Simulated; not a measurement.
**NaHF2: complex band structure**

Aim: the decay constants that govern tunnelling through NaHF2.

Program: an electronic-structure code. Level of theory: PBE DFT, plane waves, PAW files, in the first sound run; inputs show where later runs differ. Results are calculated unless marked as measured.

## Step 1: The structure

It takes space group C2 (No. 5, monoclinic). The conventional cell has a = 5.068 Å, b = 5.723 Å, c = 3.244 Å, α = 90.00°, β = 99.16°, γ = 90.00°. Na has 6 F at 2.30 to 2.47 Å nearest. Nearest to H lie 2 F at 1.15 Å. Nearest to F lie 1 H at 1.15 Å and 3 Na at 2.30 to 2.47 Å. Farther neighbours and most contacts between anions are not listed.

## Step 2: Band edges

The energy window and the wavevectors of the next steps follow from the band edges, so these are searched first, off the mesh as well.

input.yaml reads:

```yaml
crystal:
  lattice:
    - [2.53409, -2.861674, 0.0]
    - [2.53409, 2.861674, 0.0]
    - [-0.516493, 0.0, 3.202842]
  atoms:
    - { symbol: Na, position: [0.262752, 0.737248, 0.5] }
    - { symbol: H, position: [0.901683, 0.098317, 0.0] }
    - { symbol: F, position: [0.123141, 0.283474, 0.89062] }
    - { symbol: F, position: [0.716526, 0.876859, 0.10938] }
kpoints:
  mp_grid: { grid: [6, 6, 7] }
  band_path: { path: [VBM, CBM], npoints: 30 }
scf:
  occupations: { method: fixed }
hamiltonian:
  xc: pbe
output:
  eigenvalues: true
```

Launch:

```
$ dft run input.yaml --threads 2 --pin off --max-ram 4096MiB --backend cpu --events-out ev --progress --plain --runs-dir out
```

Numbers of over 12 decimals in the logs are rounded to 6 here.

Output:

```text
Engine: dft, x86_64-unknown-linux-gnu
Pseudopotentials: kind: paw
Pseudopotential: Na, paw, valence charge 9, recommended cutoff 420 eV (normal), Na.paw
Pseudopotential: H, paw, valence charge 1, recommended cutoff 420 eV (normal), H.paw
Pseudopotential: F, paw, valence charge 7, recommended cutoff 420 eV (normal), F.paw
Functional definition: PBE
  parameter kappa = 0.804
  parameter beta = 0.066725
  exchange = pbe_x(kappa = kappa, mu = beta*pi^2/3)
  correlation = pbe_c(beta = beta)
Crystal: 4 atoms, lattice volume = 46.452 Å³
Basis set: ecut = 420 eV, 905 PW (Γ)
Bands: 16, of which v1, the nominal top of the filled ones, is band 12 counted from 1 (11 counted from 0)
Symmetry: 2 space group operations
Space group: C2 (ITA 5), of the structure as read, at distance tolerance 3.6e-5 Å
k-points: 76 of 252 (time reversal used)
Non-local potential: Na, projectors of the file, l = 0: 3, l = 1: 2, l = 2: 1
Non-local potential: H, projectors of the file, l = 0: 2, l = 1: 1
Non-local potential: F, projectors of the file, l = 0: 2, l = 1: 2, l = 2: 1
PAW form: soft (Blöchl's): semilocal exchange-correlation on the pseudo side does not see the compensation charge
PAW one-centre angular grid: Na, 110 points (default); XC on 64 Gauss nodes
PAW one-centre angular grid: H, 110 points (default); XC on 64 Gauss nodes
PAW one-centre angular grid: F, 110 points (default); XC on 64 Gauss nodes
Initial density: superposition of atomic densities (neutral atoms: chi_scale 0, normalization atom), corrected by the library's trained network
Initial wavefunctions: pseudopotential atomic-orbital guess
Functional: x = pbe(κ = 0.804, μ = 0.219515), c = pbe(β = 0.066725)
SCF iter   1: F=—  HF=-3122.189791 eV  |F-HF|=—  |Δ(HF+E_count)|=         —  Δρ=1.21e-3  dr2=3.10e-4  ethr=1.77e-3  ⟨swp⟩=4.2  Hψ=5680  notcnv=0  defer=108
preconditioner: auto → none  [insulator: Δε(μ)=6.479 eV  Ē_g=22.508 eV  n_scr=12 (ndim 8)  ℏωp=25.6 eV  f_vac=0.205  ε∞_Penn≈2.3]
SCF iter   2: F=—  HF=-3122.190573 eV  |F-HF|=—  |Δ(HF+E_count)|=   7.82e-4  Δρ=5.50e-4  dr2=5.77e-5  ethr=1.29e-6  ⟨swp⟩=2.0  Hψ=2888  notcnv=0  defer=152
SCF iter   3: F=—  HF=-3122.190877 eV  |F-HF|=—  |Δ(HF+E_count)|=   3.04e-4  Δρ=1.31e-4  dr2=3.91e-6  ethr=2.40e-7  ⟨swp⟩=2.0  Hψ=2204  notcnv=0  defer=152
SCF iter   4: F=—  HF=-3122.190882 eV  |F-HF|=—  |Δ(HF+E_count)|=   5.44e-6  Δρ=6.19e-5  dr2=9.00e-7  ethr=1.63e-8  ⟨swp⟩=2.0  Hψ=2052  notcnv=0  defer=152
iter 5 did not close the SCF: its close was put off for the readings that it lacked (scf_convergence_deferred on its scf_iter line)
SCF iter   5: F=-3122.190882 eV  HF=-3122.190882 eV  |F-HF|=4.56e-8  |Δ(HF+E_count)|=   2.51e-7  Δρ=1.28e-5  dr2=2.84e-8  ethr=3.75e-9  ⟨swp⟩=2.0  Hψ=1672  notcnv=0  defer=152
SCF iter   6: F=-3122.190882 eV  HF=-3122.190882 eV  |F-HF|=1.04e-9  |Δ(HF+E_count)|=   5.60e-8  Δρ=2.24e-6  dr2=9.15e-10  ethr=1.18e-10  ⟨swp⟩=4.1  Hψ=5107  notcnv=0
SCF 1 converged in 6 iterations: F = -3122.190882 eV  dr2 = 9.15e-10
  greatest PAW one-centre occupation: 0.999 electrons in one spin orbital (limit 2), on the Na atom at site 0 (counted from 0), in its partial waves of l = 0
NSCF: frozen V_eff on 68 k-points
NSCF: frozen V_eff on 68 k-points
[...]
SCF converged after 6 iterations
Free energy (F): -3122.190882 eV
Harris-Foulkes:  -3122.190882 eV  (|F-HF|=1.04e-9)
Internal energy: -3122.190882 eV  (E = F + TS)
E sigma→0 (E₀):  -3122.190882 eV
Fermi energy:    -1.081004 eV
--- Per-component energies (eV) ---
  E_band       = -334.949888
  E_kinetic    = 548.090738
  E_local      = -2566.801657  (includes V_loc(G=0)·N_el)
  E_nonlocal   = 263.414847
  E_hartree    = 930.078533
  E_xc         = -208.258167
  E_vxc        = -267.134450  (∫ρ·V_xc dr)
  E_paw        = -664.832838  (= ΣΔE_a)
  E_vpaw       = -172.680233  (= ΣTr[D̂ρ^β])
  E_aug_tail   = 0.003214  (compensation charges beyond the density's cutoff)
  E_ewald      = -1423.885552
  E_smearing   = -0.000000  (= −TS)
  E_closure    = -0.000000  (closes the sum)
  Σ components = -3122.190882   (vs F -3122.190882, Δ=0.00e0)
--- Band table (eV; the first three rows and the last of 76) ---
  k-point 0: bands = [... 8 lower, -1.7840, -1.7358, -1.5804, -1.5475, 5.3994, 12.0978, 14.3878, 15.2368]
  k-point 1: bands = [... 8 lower, -1.9901, -1.7543, -1.6276, -1.4530, 5.8698, 12.2052, 14.0677, 14.9777]
  k-point 2: bands = [... 8 lower, -1.9900, -1.7884, -1.6144, -1.4674, 7.0680, 12.0729, 12.9329, 15.3163]
  k-point 75: bands = [... 8 lower, -2.6681, -1.7812, -1.5908, -1.1805, 10.7116, 12.4977, 12.7857, 13.5392]
```

The job ended after 6.2 s (2 threads of Intel Xeon 6975P-C (Granite Rapids), shared host; peak memory 0.38 GiB; 11 s of CPU time).

Numbers from this step:

| Property | Result |
| --- | --- |
| free energy | -3122.1909 eV |
| Fermi energy | -1.081 eV |
| gap on the k-mesh | 6.480 eV |
| gap on path | 6.480 eV, by band count; negative where bands overlap |
| direct gap on path | 6.947 eV |
| edge places on path | 0, 1.256 1/A along the path |

Electronic bands along the path, in eV, zero at the Fermi level (highest filled level under fixed occupations); v1 is the highest filled band, c1 the lowest empty one:

| point | v4 | v3 | v2 | v1 | c1 |
| --- | --- | --- | --- | --- | --- |
| VBM | -0.65 | -0.61 | -0.48 | 0.00 | 10.92 |
| halfway | -1.17 | -0.60 | -0.52 | -0.21 | 8.52 |
| CBM | -0.70 | -0.65 | -0.50 | -0.47 | 6.48 |

The electronic bands as a text plot (rows in eV; labels by their first letter):

```
   10.7 |++++++++++++++
   10.0 |              ++++++
    9.3 |                    +++++
    8.6 |                         ++++
    8.0 |                             +++++++
    7.3 |                                    ++++++++
    6.6 |                                            ++++++++++++
    6.0 |
    5.3 |
    4.6 |
    4.0 |
    3.3 |
    2.6 |
    2.0 |
    1.3 |
    0.6 |
    0.0 |****************************************
   -0.7 |********************************************************
   -1.4 |                    *****************************
   -2.0 |*************************
   -2.7 |
   -3.4 |
   -4.0 |
   -4.7 |********************************************************
         V                                                      C
```

The searched edges give 6.48 eV, as on the mesh.

## Step 3: Decaying states in the gap, plane (100), k-mesh 7×9×9

This step: PBE DFT, plane waves, PAW files; complex bands by layer matching along the plane's normal.

The same crystal is laid in a cell whose first two vectors span the (100) plane (indices of the standard conventional cell, whose axes can be ordered otherwise than in the bulk input). At fixed energy and wavevector in the plane the solver finds all kz, real and complex. A few wavevectors are listed, (0, 0) and (0.5, 0) in units of the plane's reciprocal vectors; the slowest state needn't be among them.

input.yaml reads:

```yaml
crystal:
  lattice:
    - [3.2442197669, 0.0, 0.0]
    - [0.0, 5.723348, 0.0]
    - [0.4034374489, 2.861674, 2.5017694444]
  atoms:
    - { symbol: Na, position: [0.5, 0.737248, 0.0] }
    - { symbol: H, position: [0.0, 0.098317, 0.0] }
    - { symbol: F, position: [0.10938, 0.876859, 0.406615] }
    - { symbol: F, position: [0.89062, 0.283474, 0.593385] }
kpoints:
  mp_grid: { grid: [7, 9, 9] }
scf:
  occupations: { method: fixed }
hamiltonian:
  xc: pbe
output:
  eigenvalues: true
  transmission:
    leads: [[0, 0]]
    kpoints: [[0.0, 0.0], [0.5, 0.0]]
    e_range: [-1.0, 7.48]
    de: 0.17
```

Output:

```text
[...]
Crystal: 4 atoms, lattice volume = 46.452 Å³
Basis set: ecut = 420 eV, 905 PW (Γ)
Bands: 16, of which v1, the nominal top of the filled ones, is band 12 counted from 1 (11 counted from 0)
Symmetry: 2 space group operations
[...]
k-points: 160 of 567 (time reversal used)
[...]
SCF iter   1: F=—  HF=-3122.189792 eV  |F-HF|=—  |Δ(HF+E_count)|=         —  Δρ=1.21e-3  dr2=3.10e-4  ethr=1.77e-3  ⟨swp⟩=4.2  Hψ=11952  notcnv=0  defer=233
[...]
SCF iter   6: F=-3122.190882 eV  HF=-3122.190882 eV  |F-HF|=9.65e-10  |Δ(HF+E_count)|=   5.70e-8  Δρ=2.23e-6  dr2=9.26e-10  ethr=1.32e-10  ⟨swp⟩=4.1  Hψ=10623  notcnv=0
SCF 1 converged in 6 iterations: F = -3122.190882 eV  dr2 = 9.26e-10
[...]
transmission: 4 of 8 steps passed
transmission: 8 of 8 steps passed
SCF converged after 6 iterations
Free energy (F): -3122.190882 eV
[...]
Internal energy: -3122.190882 eV  (E = F + TS)
E sigma→0 (E₀):  -3122.190882 eV
Fermi energy:    -1.093186 eV
[...]
--- Band table (eV; the first three rows and the last of 160) ---
  k-point 0: bands = [... 8 lower, -1.7839, -1.7358, -1.5804, -1.5475, 5.3995, 12.0980, 14.3879, 15.2368]
  k-point 1: bands = [... 8 lower, -1.9193, -1.7310, -1.6170, -1.4896, 5.8781, 11.7197, 13.7661, 15.4534]
  k-point 2: bands = [... 8 lower, -2.2346, -1.6922, -1.6066, -1.3364, 7.0734, 11.1344, 12.4288, 15.0076]
  k-point 159: bands = [... 8 lower, -2.3198, -1.9601, -1.7015, -1.4164, 9.9695, 11.4140, 12.4526, 13.0925]
--- Transmission ---
  basis      : 161 plane waves across, 4 finite elements along
  points     : 2, as listed
  energies   : 50 from -1.000000 to 7.330000 eV about the Fermi level, 0.170000 eV apart; the leads are filled to 3.246336 eV, and channels, transmission and decay are at 3.250000 eV
  crystal 0  : Na1H1F2, at the sites [0, 0], period 2.5018 Å: whole cells are its period
    offset         : up to 0.0000 Å between an atom of the period and one for which it stands
    channels       : 0.000000e0 a spin
    conductance    : none, the energies end too early or step too widely for 300 K: set another output.transmission.e_range or a lower de, or, where they end at an eighth of basis.ecutwfc, a higher one
    slowest decay  : 0.5351 /Å at (0.0000, 0.0000)
```

It took 17 s on 2 threads; peak memory 0.47 GiB.

This step gave:

```
Fermi energy                                              : -1.093 eV
gap on the k-mesh                                         : 6.493 eV
level to which the leads are filled                       : 3.246 eV from the Fermi level
decay constant at the filling level, zone centre          : 0.5351 Å⁻¹
decay constant at the filling level, slowest listed point : 0.5351 Å⁻¹
```

K parallel (0, 0); values up to 1.5 1/Å, a degenerate pair printed once or twice; energies at which all values exceed this have no row. Table of Im kz of the slowest decaying states by energy, zero at the highest filled level on the SCF mesh:

| energy (eV) | decay 1 (Å⁻¹) | decay 2 (Å⁻¹) | decay 3 (Å⁻¹) | decay 4 (Å⁻¹) |
| --- | --- | --- | --- | --- |
| -1.00 | 0.986 | 1.08 | 1.08 | 1.45 |
| -0.66 | 0.0551 | 0.292 | 0.602 | 0.836 |
| -0.32 | 0.228 | 0.319 | 0.659 | 0.846 |
| 0.02 | 0.113 | 0.341 | 0.415 | 0.839 |
| 0.36 | 0.406 | 0.481 | 0.670 | 0.867 |
| 0.70 | 0.450 | 0.531 | 0.872 | 0.900 |
| 1.04 | 0.483 | 0.570 | 0.931 | 1.00 |
| 1.38 | 0.506 | 0.602 | 0.958 | 1.09 |
| 1.72 | 0.523 | 0.627 | 0.982 | 1.17 |
| 2.06 | 0.534 | 0.648 | 1.00 | 1.22 |
| 2.40 | 0.540 | 0.665 | 1.02 | 1.27 |
| 2.74 | 0.541 | 0.679 | 1.04 | 1.27 |
| 3.08 | 0.538 | 0.689 | 1.05 | 1.27 |
| 3.25 | 0.535 | 0.694 | 1.06 | 1.27 |
| 3.59 | 0.525 | 0.700 | 1.07 | 1.27 |
| 3.93 | 0.511 | 0.705 | 1.07 | 1.26 |
| 4.27 | 0.491 | 0.707 | 1.08 | 1.26 |
| 4.61 | 0.466 | 0.707 | 1.09 | 1.25 |
| 4.95 | 0.434 | 0.706 | 1.09 | 1.24 |
| 5.29 | 0.394 | 0.702 | 1.10 | 1.23 |
| 5.63 | 0.342 | 0.696 | 1.10 | 1.23 |
| 5.97 | 0.273 | 0.688 | 1.10 | 1.22 |
| 6.31 | 0.165 | 0.679 | 1.11 | 1.21 |
| 6.65 | 0.667 | 1.11 | 1.20 | 1.31 |
| 6.99 | 0.653 | 1.11 | 1.19 | 1.30 |
| 7.33 | 0.637 | 1.11 | 1.18 | 1.29 |

K parallel (0.5, 0); values up to 1.5 1/Å, a degenerate pair printed once or twice; energies at which all values exceed this have no row. Table of Im kz of the slowest decaying states by energy, zero at the highest filled level on the SCF mesh:

| energy (eV) | decay 1 (Å⁻¹) | decay 2 (Å⁻¹) | decay 3 (Å⁻¹) | decay 4 (Å⁻¹) |
| --- | --- | --- | --- | --- |
| -1.00 | 0.0791 | 0.288 | 1.24 | - |
| -0.66 | 0.0326 | 0.0557 | 0.201 | 0.216 |
| -0.32 | 0.273 | 0.316 | 0.996 | 1.50 |
| 0.02 | 0.472 | 0.474 | 0.523 | 0.963 |
| 0.36 | 0.561 | 0.576 | 0.981 | 0.987 |
| 0.70 | 0.626 | 0.648 | 1.01 | 1.26 |
| 1.04 | 0.676 | 0.702 | 1.04 | 1.31 |
| 1.38 | 0.716 | 0.745 | 1.07 | 1.34 |
| 1.72 | 0.750 | 0.780 | 1.09 | 1.36 |
| 2.06 | 0.779 | 0.809 | 1.11 | 1.38 |
| 2.40 | 0.803 | 0.834 | 1.12 | 1.39 |
| 2.74 | 0.825 | 0.855 | 1.14 | 1.39 |
| 3.08 | 0.843 | 0.873 | 1.15 | 1.40 |
| 3.25 | 0.851 | 0.881 | 1.16 | 1.40 |
| 3.59 | 0.867 | 0.895 | 1.16 | 1.39 |
| 3.93 | 0.856 | 0.880 | 0.958 | 1.17 |
| 4.27 | 0.840 | 0.892 | 0.996 | 1.18 |
| 4.61 | 0.827 | 0.903 | 1.03 | 1.18 |
| 4.95 | 0.814 | 0.913 | 1.06 | 1.19 |
| 5.29 | 0.801 | 0.922 | 1.08 | 1.19 |
| 5.63 | 0.787 | 0.931 | 1.11 | 1.19 |
| 5.97 | 0.771 | 0.940 | 1.14 | 1.19 |
| 6.31 | 0.754 | 0.948 | 1.17 | 1.19 |
| 6.65 | 0.734 | 0.957 | 1.19 | 1.31 |
| 6.99 | 0.712 | 0.967 | 1.20 | 1.21 |
| 7.33 | 0.688 | 0.978 | 1.20 | 1.23 |

At the listed wavevectors the last open channel is at -0.15 eV and the next at +6.65 eV on the grid. At +3.25 eV, the grid energy nearest the filling level (the middle of the gap on the SCF mesh), the slowest state at the listed wavevectors decays with κ = 0.535 Å⁻¹, its amplitude falling by e over 1.9 Å. Through 1 nm of this crystal that state's transmission falls by exp(−2 × 0.535 Å⁻¹ × 10 Å) = 2.2e-5.

## Step 4: Decay over the two-dimensional zone, plane (100), k-mesh 7×9×9

The listed points could miss the slowest state, so one energy near mid-gap is solved on a mesh of 16×12.

Edit input.yaml of step 3 so:

```diff
@@ -18,6 +18,2 @@
   eigenvalues: true
-  transmission:
-    leads: [[0, 0]]
-    kpoints: [[0.0, 0.0], [0.5, 0.0]]
-    e_range: [-1.0, 7.48]
-    de: 0.17
+  transmission: { leads: [[0, 0]], kmesh: [16, 12], e_range: [3.24, 3.25], de: 0.05 }
```

Output:

```text
[...]
Crystal: 4 atoms, lattice volume = 46.452 Å³
Basis set: ecut = 420 eV, 905 PW (Γ)
Bands: 16, of which v1, the nominal top of the filled ones, is band 12 counted from 1 (11 counted from 0)
Symmetry: 2 space group operations
[...]
k-points: 160 of 567 (time reversal used)
[...]
SCF iter   1: F=—  HF=-3122.189792 eV  |F-HF|=—  |Δ(HF+E_count)|=         —  Δρ=1.21e-3  dr2=3.10e-4  ethr=1.77e-3  ⟨swp⟩=4.2  Hψ=11952  notcnv=0  defer=233
[...]
SCF iter   6: F=-3122.190882 eV  HF=-3122.190882 eV  |F-HF|=9.65e-10  |Δ(HF+E_count)|=   5.70e-8  Δρ=2.23e-6  dr2=9.26e-10  ethr=1.32e-10  ⟨swp⟩=4.1  Hψ=10623  notcnv=0
SCF 1 converged in 6 iterations: F = -3122.190882 eV  dr2 = 9.26e-10
[...]
transmission: 48 of 392 steps passed
transmission: 80 of 392 steps passed
[...]
transmission: 392 of 392 steps passed
SCF converged after 6 iterations
Free energy (F): -3122.190882 eV
[...]
Internal energy: -3122.190882 eV  (E = F + TS)
E sigma→0 (E₀):  -3122.190882 eV
Fermi energy:    -1.093186 eV
[...]
--- Band table (eV; the first three rows and the last of 160) ---
  k-point 0: bands = [... 8 lower, -1.7839, -1.7358, -1.5804, -1.5475, 5.3995, 12.0980, 14.3879, 15.2368]
  k-point 1: bands = [... 8 lower, -1.9193, -1.7310, -1.6170, -1.4896, 5.8781, 11.7197, 13.7661, 15.4534]
  k-point 2: bands = [... 8 lower, -2.2346, -1.6922, -1.6066, -1.3364, 7.0734, 11.1344, 12.4288, 15.0076]
  k-point 159: bands = [... 8 lower, -2.3198, -1.9601, -1.7015, -1.4164, 9.9695, 11.4140, 12.4526, 13.0925]
--- Transmission ---
  basis      : 161 plane waves across, 4 finite elements along
  points     : 98, standing for a mesh of 16 x 12
  energies   : 1 from 3.240000 to 3.240000 eV about the Fermi level; the leads are filled to 3.246336 eV, and channels, transmission and decay are at 3.240000 eV
  crystal 0  : Na1H1F2, at the sites [0, 0], period 2.5018 Å: whole cells are its period
[...]
channels       : 0.000000e0 a spin
    conductance    : none, crystal 0 has no channel at the energies, or these end too early or step too widely for 300 K: set another output.transmission.e_range or a lower de, or, where they end at an eighth of basis.ecutwfc, a higher one
    slowest decay  : 0.5353 /Å at (0.0000, 0.0000)
```

Elapsed: 48 s, on 2 threads; peak memory 0.46 GiB.

This step gave:

- least decay constant on the mesh: 0.5353 Å⁻¹

Slowest decay constant (1/Å; 0 where a channel is open) over k1 and k2. At 3.2400 eV from the Fermi level.

Ten even steps from '_' (0.535) to '@' (0.873):
```
@@@@@@##++==--::::::--==++##@@@@
@@@@@@**++--::......::--++**@@@@
@@@@%%**==--::......::--==**%%@@
@@@@##++==::..______..::==++##@@
@@@@##++--::..______..::--++##@@
@@@@##++--::..______..::--++##@@
@@@@##++--::..______..::--++##@@
@@@@##++==::..______..::==++##@@
@@@@%%**==--::......::--==**%%@@
@@@@@@**++--::......::--++**@@@@
@@@@@@##++==--::::::--==++##@@@@
@@@@@@%%**==----::----==**%%@@@@
```
Columns: k1 (b1) from -0.5 to 0.438; rows upwards: k2 (b2) from -0.5 to 0.417.

The least value on the mesh is 0.535 Å⁻¹ at +3.24 eV. At that energy the listed points give about 0.535 Å⁻¹ by interpolation, so the mesh holds no clearly slower state.

(Part 1 of 3 ends here.)

[Logs are printed without paths, hosts, clocks, repeated set-up lines and the standing remarks that a program may print on its own settings, such as how far it seeks lower states.]

[Hosts, paths, dates, database ids (printed as entryN), source tags and the programs' standing remarks are cut or masked in the printed files.]
